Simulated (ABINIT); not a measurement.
Two runs on PbBrCl (P4/nmm).

```xyz
6
Lattice="4.7031 0.0000 0.0000 0.0000 4.7031 0.0000 0.0000 0.0000 7.9024" Properties=species:S:1:pos:R:3 pbc="T T T"
Pb    2.3515    0.0000    6.0607
Pb    0.0000    2.3515    1.8418
Br    0.0000    2.3515    5.0194
Br    2.3515    0.0000    2.8830
Cl    0.0000    0.0000    0.0000
Cl    2.3515    2.3515    0.0000
```

The cell and positions are those that the Materials Project relaxed with its own functionals (PBE, PBE+U or r2SCAN), kept fixed. Spin-orbit coupling is left out unless a run names it.

The first (ABINIT, G0W0 on LDA, norm-conserving files, 2×2×1 mesh, 161 bands, screening to 106.1 eV, Godby-Needs plasmon pole) moved the gap on the mesh from 3.64 eV to 5.42 eV.

What gap does the second give (ABINIT, evGW0 on LDA, norm-conserving files, 2×2×1 mesh, 161 bands, screening to 106.1 eV, Godby-Needs plasmon pole, carried to self-consistency)?

5.48 eV, that is +0.07 eV from the first. Updating the levels in G widens the gap a little.

A denser mesh or path gives a starting gap of 2.89 eV: the GW mesh misses a band edge, so its gaps are not the fundamental one.

The 2×2×1 mesh is coarse for this cell, which bears on the long-range parts of exchange and screening.

Measured cost of this study's runs, whether or not they are used above (ABINIT, LDA, PbBrCl, 6 atoms, cutoff 34 Ha), on shared hosts:

| run | k-mesh | bands | screening cutoff | frequencies | hardware | runs | wall time |
| --- | --- | --- | --- | --- | --- | --- | --- |
| SCF | 4×4×4 | – | – | – | 4 MPI ranks of Arm Neoverse V1 | 1 | 2.6 min |
| states at fixed density | 2×2×1 | 177 | – | – | 3 MPI ranks of Arm Neoverse V1 | 1 | 96 s |
| screening | 2×2×1 | 161 | 3.9 Ha | plasmon pole | 4 MPI ranks of Arm Neoverse V1 | 1 | 57 s |
| G0W0 self-energy | 2×2×1 | 161 | 3.9 Ha | plasmon pole | 4 MPI ranks of Arm Neoverse V1 | 1 | 22 s |
| evGW0 self-energy, one cycle | 2×2×1 | 161 | 3.9 Ha | plasmon pole | 4 MPI ranks of Arm Neoverse V1 | 4 | 81 to 82 s each |

Each time is that of one step. Some steps read the files of earlier runs, which need not all be listed here.

[Paths, hosts, dates, memory and timing lines, banners, echoed tables and standing remarks are left out of the program output.]

[Logs are printed without paths, hosts, clocks, repeated set-up lines and the standing remarks that a program may print on its own settings, such as how far it seeks lower states.]

[Runs of the session that timed out or met a known fault of the program may be left out.]

[Hosts, paths, dates, database ids (printed as entryN), source tags and the programs' standing remarks are cut or masked in the printed files.]

[G0W0 gaps are taken among the corrected bands and points alone; a level outside them can change the order at an edge.]

[Where the unnamed code stands beside ABINIT at settings called matched, ABINIT's density can come from a denser mesh and the files from another edition; pairs whose starting gaps differed by over 0.03 eV were left out, so agreement reads better than it is.]
